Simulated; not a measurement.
# Charge state +1 of V_Zn in ZnO (P6_3mc), part 2 of 2

One charge state (+1) of a vacancy in ZnO (P6_3mc), run in a cell of 72 host atoms with 1 Zn taken out.

Plane-wave PAW DFT, r2SCAN; relaxation and single points of a defect supercell at fixed charge in a uniform background.

So far: The structure; Geometry, r2SCAN.

## 3. Single point on the relaxed structure

Level of this step: plane-wave PAW DFT, r2SCAN; single point of a charged defect supercell on the structure relaxed with r2SCAN; PAW set soft_1.

Defect states can disperse in a cell of this size, so the energy is taken again at a 2×2×2 shifted mesh, on the relaxed structure. This run also reports how far each state near the gap is spread, and the spin density at the nuclei.

The sampling is now a 2×2×2 shifted mesh.

qp1_M1.point/input.yaml

```yaml
crystal:
  checkpoint: "../qp1_M1.relax.run"
  host: checkpoint
total_charge: 1
basis:
  ecutwfc: 500
  xc_grid: 2
hamiltonian:
  xc: r2scan
  pseudopotentials: { kind: paw, paw: { folder: soft_1 } }
kpoints:
  mp_grid: { grid: [2, 2, 2], shift: [0.5, 0.5, 0.5] }
magnetization:
  spin_polarized: true
  initial_magnetization: 1
  spin_locking: { lock_magnetization: hard }
scf:
  occupations: { method: fermi_dirac, width: 0.01 }
  max_iter: 60
output:
  forces: true
  eigenvalues: true
  charged_corrections:
    epsilon: [5.3, 5.3, 5.34]
    static_epsilon: [10.07, 10.07, 10.93]
    defect_position: [0.444444, 0.555556, 0.500209]
  eigenstates: { localisation: true }
  populations: true
  efg: {}
  band_densities: [{ bands: [v1, v1] }, { bands: [c1, c1] }]
  write_density: true
  write_potential: true
  volumetric_format: npy
  elf: true
checkpoint:
  read: "../qp1_M1.relax.run"
  write: "../qp1_M1.point.run"
  compress: false
  write_wavefunctions: false
  write_every: 100000
```

Started as:

```bash
> dft run input.yaml --threads 4 --pin off --max-ram 15073MiB --backend cpu --events-out ev --progress --plain --runs-dir out
```

Numbers of over 12 decimals in the logs are rounded to 6 here.

Log:

```text
[...]
crystal.checkpoint: the structure is that of <dir>, a `relax` run, at its step 7: its result, under r2scan at a charge of 1 e; 71 atoms read, 0 with a starting moment; crystal.structure_sha256 for this input is
[...]
Crystal: 71 atoms, lattice volume = 850.248 Å³
Basis set: ecut = 500 eV, 21561 PW (Γ), exchange–correlation on 144×144×160 points (8 copies of the dense FFT grid, shifted against one another)
Bands: 389, of which v1, the nominal top of the filled ones, is band 318 counted from 1 (317 counted from 0)
Symmetry: 1 space group operations
[...]
k-points: 4 of 8 (time reversal used)
[...]
Stability of the state it starts from, as read at its close in the collinear treatment: not read, because the mixer in use, unlike msr1, does not test its closes by its own steps (another_mixer); its run was given moments
Starting moments: Σ|m| = 1 μB on 71 of 71 sites; this step starts from the density that it was given
[...]
SCF iter   1: F=—  HF=-136892.198585 eV  |F-HF|=—  |Δ(HF+E_count)|=         —  Δρ=3.74e-3 (↑2.90e-3 ↓3.74e-3)  dr2=2.81e-1  dr2_τ=3.49e-3  dr2_m=3.97e-2  M=1.000 μB ∫|m|=2.084 μB  β_m=1.20  ethr=4.56e-5  ⟨swp⟩=3.5  Hψ=20410  notcnv=0
[...]
spin=Collinear: Kerker preconditioning applied to the charge; magnetization (m = ρ↑ − ρ↓) channel mixes plain (no charge-response kernel on spin).
SCF iter   2: F=—  HF=-136892.195631 eV  |F-HF|=—  |Δ(HF+E_count)|=   2.95e-3  Δρ=2.59e-3 (↑2.59e-3 ↓2.58e-3)  dr2=3.19e-1  dr2_τ=1.12e-3  dr2_m=9.20e-3  M=1.000 μB ∫|m|=1.844 μB  β_m=1.20  ethr=4.43e-5  ⟨swp⟩=2.1  Hψ=5965  notcnv=0  κ⁻¹=1.0e0(r=1)
[...]
SCF iter  32: F=-136892.191873 eV  HF=-136892.191873 eV  |F-HF|=7.16e-9  |Δ(HF+E_count)|=   1.24e-8  Δρ=1.09e-6 (↑1.09e-6 ↓1.04e-6)  dr2=3.11e-8  dr2_τ=2.02e-10  dr2_m=9.92e-10  M=1.000 μB ∫|m|=2.010 μB  ethr=8.53e-12  ⟨swp⟩=7.0  Hψ=16805  notcnv=0
SCF 1 converged in 32 iterations: F = -136892.191873 eV  dr2 = 3.11e-8
[...]
this state was not tested for a lower state beside it, because the mixer in use, unlike msr1, does not test its closes by its own steps (another_mixer; see scf.mixing.algorithm and scf.lower_state_search)
SCF converged after 32 iterations
Magnetization: 1.0000 μB (318.0000 up, 317.0000 down)
Absolute magnetization: 2.0399 μB (∫|ρ↑−ρ↓|, with the PAW one-centre terms)
[...]
Per-site moments (μB) at R_I (Å): [(0.00219128, 0.811665), (0.00447947, 0.812115), (0.013392, 0.811246), [... 68 left out ...]
Free energy (F): -136892.191873 eV
[...]
Internal energy: -136892.184790 eV  (E = F + TS)
E sigma→0 (E₀):  -136892.188332 eV
Entropy (-TS):   -0.007082 eV (-0.100 meV/atom)
Fermi energy:    6.414324 (↑ 6.415943, ↓ 6.409094) eV
[...]
--- Forces (eV/Å), atoms counted from 1 ---
  atom   1  Zn     0.02447216     0.00532230    -0.00284414
  atom   2  Zn     0.00291141     0.05591109    -0.00001703
  [... 6 atoms left out ...]
  atom   9  Zn     0.02240137    -0.00957376     0.02988329
  [... 1 atom left out ...]
  atom  11  O      0.00531813    -0.07443316     0.03076362
  [... 1 atom left out ...]
  atom  13  Zn     0.08728475     0.05416140    -0.03293966
  [... 19 atoms left out ...]
  atom  33  Zn    -0.01516269     0.00350695     0.00261388
  [... 1 atom left out ...]
  atom  35  O      0.02873862    -0.02894925    -0.00864337
  [... 1 atom left out ...]
  atom  37  Zn    -0.10482558     0.04209697    -0.03806750
  [... 1 atom left out ...]
  atom  39  O      0.00285997     0.04671716     0.06890044
  atom  40  Zn     0.01205534    -0.01395133     0.08668448
  [... 1 atom left out ...]
  atom  42  O      0.09258835     0.03987321     0.01698310
  [... 1 atom left out ...]
  atom  44  Zn    -0.02233828    -0.11750724    -0.07492332
  [... 27 atoms left out ...]
  max |Σ_I F_I| component: 2.59e-2 eV/Å
--- PAW observables at the nuclei: V_zz in 10²¹ V/m², potentials from the cell's mean, atoms counted from 1 ---
  [... 16 lines on atoms farther from the defect left out ...]
  atom   9  Zn V_zz =    -2.266465   η = 0.0336   by run symmetry: allowed
            electrostatic potential = -3945.251638 V   contact ρ = 169866.453156 e/Å³   contact ρ_s (e/Å³): all electrons -0.404483, valence -0.373225
  [... 2 lines on atoms farther from the defect left out ...]
  atom  11  O  V_zz =    +1.671962   η = 0.4599   by run symmetry: allowed
[...]
atom  13  Zn V_zz =    +2.601267   η = 0.8174   by run symmetry: allowed
[...]
atom  33  Zn V_zz =    -2.592674   η = 0.0136   by run symmetry: allowed
[...]
atom  35  O  V_zz =    -1.417175   η = 0.5909   by run symmetry: allowed
[...]
atom  37  Zn V_zz =    +2.611758   η = 0.8815   by run symmetry: allowed
[...]
atom  39  O  V_zz =    -0.417366   η = 0.8221   by run symmetry: allowed
[...]
atom  40  Zn V_zz =    -2.116698   η = 0.0306   by run symmetry: allowed
[...]
atom  42  O  V_zz =    +1.776054   η = 0.3090   by run symmetry: allowed
[...]
atom  44  Zn V_zz =    +2.487534   η = 0.7899   by run symmetry: allowed
[...]
F Makov-Payne    = n/a  (the rows are of the electrons' constant alone; dft place-levels tells what screens the charge)
[...]
--- Band table (eV; the first three rows and the last of 8) ---
[...]
[... further k-points left out ...]
--- Löwdin populations: 71 sites ---
  site symbol       q [e]    m [muB]
     0     Zn     10.5088     0.0009
     1     Zn     10.5067     0.0020
  [... 6 atoms left out ...]
     8     Zn     10.4838     0.0109
  [... 1 atom left out ...]
    10      O      7.1465     0.2721
  [... 1 atom left out ...]
    12     Zn     10.4838     0.0105
  [... 19 atoms left out ...]
    32     Zn     10.4852     0.0087
  [... 1 atom left out ...]
    34      O      7.1645     0.2105
  [... 1 atom left out ...]
    36     Zn     10.4846     0.0097
  [... 1 atom left out ...]
    38      O      7.1483     0.2695
    39     Zn     10.4833    -0.0099
  [... 1 atom left out ...]
    41      O      7.1430    -0.2550
  [... 1 atom left out ...]
    43     Zn     10.4854     0.0096
  [... 27 atoms left out ...]
  spilling = 0.008937 (of n_electrons = 635.000000)
--- Band densities, each state counted as filled ---
  window                                       electrons  max residual (eV)  cut levels
  bands: [v1, v1]                    1.000000 + 1.000000             8.0e-5           0
  bands: [c1, c1]                    1.000000 + 1.000000             3.7e-4           0
```

It took 13 min on 4 threads of Arm Neoverse V2, shared host; peak memory 8.1 GiB.

Under r2SCAN at a 2×2×2 shifted mesh the largest force component on this structure is 0.12 eV/Å, so it isn't at rest in these settings.

States next to the filling edge at the first k-point, on the run's own zero (eigenstates.tsv). The participation number counts the atoms that a state is spread over, of 71; bands count from 0.

```csv
spin,band,energy (eV),occupation,participation,largest share on,share
down,311,6.094,1.00,42.1,O39,0.06
down,312,6.144,1.00,54.7,O39,0.04
down,313,6.160,1.00,49.4,O11,0.06
down,314,6.189,1.00,49.6,O35,0.06
down,315,6.276,1.00,44.3,O35,0.08
down,316,6.315,1.00,38.6,O11,0.11
down,317,6.431,0.10,9.1,O39,0.31
down,318,6.547,0.00,10.6,O35,0.21
down,319,9.329,0.00,69.6,O54,0.02
down,320,10.159,0.00,58.7,O62,0.02
down,321,10.269,0.00,57.6,Zn34,0.03
up,312,6.102,1.00,49.7,O35,0.04
up,313,6.114,1.00,56.5,O3,0.03
up,314,6.124,1.00,45.5,O42,0.05
up,315,6.152,1.00,51.8,O42,0.05
up,316,6.245,1.00,47.9,O42,0.08
up,317,6.316,1.00,46.2,O42,0.08
up,318,6.432,0.17,8.7,O42,0.31
up,319,9.312,0.00,69.6,O54,0.02
up,320,10.142,0.00,58.7,O31,0.02
up,321,10.250,0.00,57.4,Zn34,0.03
up,322,10.488,0.00,66.6,Zn1,0.02
```

Valence electrons by atom (Löwdin), nearest atoms first, with the excess over far atoms of the same element, which can also hold differences between inequivalent host sites (the log counts sites from 0):

```csv
atom,distance from the centre (Å),electrons,excess
O39,2.15,7.148,-0.141
O11,2.16,7.147,-0.142
O35,2.16,7.164,-0.124
O42,2.17,7.143,-0.146
Zn9,3.17,10.484,-0.023
Zn44,3.18,10.485,-0.022
Zn13,3.18,10.484,-0.023
Zn33,3.18,10.485,-0.022
```

The largest moments in the atoms' spheres: O11 0.23, O39 0.23, O42 -0.21, O35 0.18, O58 0.08, O15 0.04 μB.

Isotropic hyperfine couplings from the contact spin densities (Fermi contact term with core polarisation, no dipolar part), the largest:

| atom | isotope | distance from the centre (Å) | contact spin density (e/Å³) | A (MHz) |
| --- | --- | --- | --- | --- |
| O39 | 17O | 2.15 | 0.291 | -26.2 |
| O11 | 17O | 2.16 | 0.278 | -25.0 |
| O42 | 17O | 2.17 | -0.274 | 24.6 |
| Zn14 | 67Zn | 3.21 | -0.552 | -22.9 |
| Zn61 | 67Zn | 3.22 | -0.490 | -20.3 |
| O35 | 17O | 2.16 | 0.214 | -19.2 |
| Zn9 | 67Zn | 3.17 | -0.404 | -16.8 |
| Zn13 | 67Zn | 3.18 | -0.396 | -16.5 |
| Zn37 | 67Zn | 3.18 | -0.378 | -15.7 |
| Zn44 | 67Zn | 3.18 | -0.370 | -15.4 |

Spin density in the ac plane at fractional y = 0.556, through the centre, with atoms of Zn and O within 0.45 Å of it.

Ten even steps from '0' (0.00 e/Å³) to '9' (0.43 e/Å³), each cell a mean:
```
000000000000000000000000000
000000000000000000000000000
000000000000000000000000000
000000000000000000000000000
000000000000000000000000000
000000000003510000000000000
000000000005920000000000000
000000000006920000000000000
000000000002210000000000000
000000000000000000000000000
000000000000000000000000000
001200000000000000001200000
000100000000000000000100000
000000000000000000000000000
000000000000000000000000000
000000000000000000000000000
000000000000000000000000000
000000000000000000000000000
000000000000000000000000000
000100000001100000000100000
000000000000000000000000000
000000000000000000000000000
000000000000000000000000000
000000000000000000000000000
```
Columns run along a (9.7 Å), rows up along c (10.4 Å). Atoms in or near the plane, at fractional coordinates: Zn at (0.11, 0.00), O at (0.11, 0.19), Zn at (0.11, 0.50), O at (0.11, 0.69), Zn at (0.44, 0.00), O at (0.45, 0.19), O at (0.44, 0.71), Zn at (0.78, 0.00), O at (0.78, 0.19), Zn at (0.78, 0.50), O at (0.78, 0.69).

Valence density in the ac plane at fractional y = 0.556, through the centre, with atoms of Zn and O within 0.45 Å of it. It is the smooth field of the valence electrons, not physical close to the nuclei.

Ten steps, logarithmic in the rise over the least value, from '0' (0 e/Å³) to '9' (28 e/Å³), each cell a mean:
```
137852111137862111137852111
112321111113321111112321111
000000011000000011000000011
000000000000000000000000000
000000010011110010000000010
123321111124432111112321111
135652111246653111135652111
146652100135652100146653100
124431000013321000124431000
012221000000000000012211000
025641000000000000125531000
148972100000000000148962111
137862110000000001137852111
112321110000000011112321111
000000000000000000000000011
000000000000000000000000000
000000011000000011000000011
112321111112321111112321111
135652111135642111135642111
146652100136753100146752100
124431000124532000124431000
012221000012221000012221000
024531000024531000124531000
148972100148962100148962111
```
Columns run along a (9.7 Å), rows up along c (10.4 Å). Atoms in or near the plane, at fractional coordinates: Zn at (0.11, 0.00), O at (0.11, 0.19), Zn at (0.11, 0.50), O at (0.11, 0.69), Zn at (0.44, 0.00), O at (0.45, 0.19), O at (0.44, 0.71), Zn at (0.78, 0.00), O at (0.78, 0.19), Zn at (0.78, 0.50), O at (0.78, 0.69).

ELF in the ac plane at fractional y = 0.556, through the centre, with atoms of Zn and O within 0.45 Å of it. It is the smooth field of the valence electrons, not physical close to the nuclei.

Values, 13 rows by 16 columns, each cell a mean:
```
0.16 0.07 0.07 0.21 0.53 0.27 0.08 0.05 0.13 0.45 0.41 0.11 0.06 0.09 0.33 0.52
0.13 0.08 0.08 0.16 0.32 0.18 0.08 0.08 0.10 0.28 0.27 0.09 0.08 0.08 0.23 0.31
0.13 0.33 0.31 0.12 0.13 0.13 0.39 0.48 0.26 0.12 0.11 0.19 0.35 0.24 0.11 0.13
0.47 0.70 0.72 0.39 0.12 0.29 0.73 0.61 0.63 0.15 0.15 0.64 0.65 0.72 0.23 0.12
0.47 0.69 0.69 0.40 0.07 0.25 0.70 0.75 0.54 0.11 0.15 0.61 0.68 0.69 0.24 0.07
0.12 0.13 0.12 0.11 0.05 0.03 0.13 0.19 0.07 0.03 0.07 0.13 0.12 0.14 0.09 0.07
0.13 0.02 0.02 0.15 0.33 0.20 0.02 0.01 0.08 0.31 0.24 0.09 0.01 0.07 0.24 0.40
0.19 0.11 0.11 0.24 0.48 0.28 0.03 0.01 0.11 0.41 0.39 0.14 0.12 0.11 0.36 0.52
0.08 0.08 0.08 0.10 0.15 0.10 0.06 0.08 0.06 0.13 0.13 0.07 0.08 0.07 0.12 0.15
0.27 0.65 0.62 0.24 0.15 0.16 0.54 0.65 0.36 0.14 0.14 0.43 0.66 0.53 0.15 0.14
0.55 0.66 0.69 0.49 0.10 0.33 0.74 0.60 0.67 0.15 0.18 0.71 0.58 0.75 0.28 0.10
0.25 0.45 0.45 0.22 0.04 0.16 0.44 0.50 0.34 0.07 0.09 0.35 0.47 0.40 0.13 0.05
0.12 0.03 0.04 0.12 0.17 0.12 0.07 0.03 0.11 0.15 0.14 0.10 0.02 0.08 0.13 0.18
```
Columns run along a (9.7 Å), rows up along c (10.4 Å). Atoms in or near the plane, at fractional coordinates: Zn at (0.11, 0.00), O at (0.11, 0.19), Zn at (0.11, 0.50), O at (0.11, 0.69), Zn at (0.44, 0.00), O at (0.45, 0.19), O at (0.44, 0.71), Zn at (0.78, 0.00), O at (0.78, 0.19), Zn at (0.78, 0.50), O at (0.78, 0.69).

From the caveats of place-levels on the r2SCAN run of this state at a 2×2×2 shifted mesh, each cut to its opening words:

- charge +1 (1 μB): it parts from the run at its places by a charge that spreads by about 2.8 Å along one vector (1.8 Å or more is wide), by its potential at epsilon [5.3, 5.3, [...]
- charge +1 (1 μB): its moments are held at its close (magnetization.spin_locking), by a field of 0.003 eV a Bohr magneton, and its energy and levels are of the state that this [...]
- charge +1 (1 μB): flagged: stability check not made

## 4. What came out

```
charge                                                                 : +1
total moment                                                           : 1.00 μB, locked in the input
energy over the lowest state of this charge, uncorrected               : 0.04 eV
energy gained in the first finished relaxation of this state as set up : 1.19 eV, from the randomly displaced start
largest displacement from the ideal sites                              : 0.20 Å
atoms nearest to the centre                                            : O 2.15, O 2.16, O 2.16, O 2.17, Zn 3.17, Zn 3.18, Zn 3.18, Zn 3.18, Zn 3.18, Zn 3.18, Zn 3.21, Zn 3.21, Zn 3.22, Zn 3.22 Å
states at the filling edge                                             : filled in part
largest moment in an atom's sphere                                     : 0.23 μB on O11; 2 others come within a tenth of that
```

At charge +1 the cell relaxes by 1.19 eV from its start (a figure that depends in part on that start) in its first finished relaxation; after the last one (r2SCAN) atoms stand up to 0.20 Å from the ideal sites. place-levels (r2SCAN) holds charge +1 at 3 μB (lowest) and 1 μB (0.03 eV over the lowest), and puts (+1/0) at 0.00 eV (with band filling) above the valence top, with a gap of 1.23 eV. Another run of this charge, with another spin or start, lies 0.04 eV lower under r2SCAN at a 2×2×2 shifted mesh, a margin that sampling or further relaxation can turn. The energy fell by 1.193 eV from the randomly displaced start; against the sites as typed, O42 ends farthest off, by 0.20 Å, once the mean shift is taken out. Under r2SCAN at a 2×2×2 shifted mesh, some levels at the filling edge are filled in part, under a smearing of 0.01 eV. What this leaves open: r2SCAN makes the gap too small and tends to spread out bound carriers; force components of up to 0.12 eV/Å remain in a run at the final settings.

[Logs are printed without paths, hosts, clocks, repeated set-up lines and the standing remarks that a program may print on its own settings, such as how far it seeks lower states.]

[Hosts, paths, dates, database ids (printed as entryN), source tags and the programs' standing remarks are cut or masked in the printed files.]

[A defect's name tells the site on which it was built; relaxed atoms can leave that site.]

[For some hosts the program warned that the k-mesh of the response run may be too coarse for force constants and the static dielectric constant; such warnings are not shown here.]
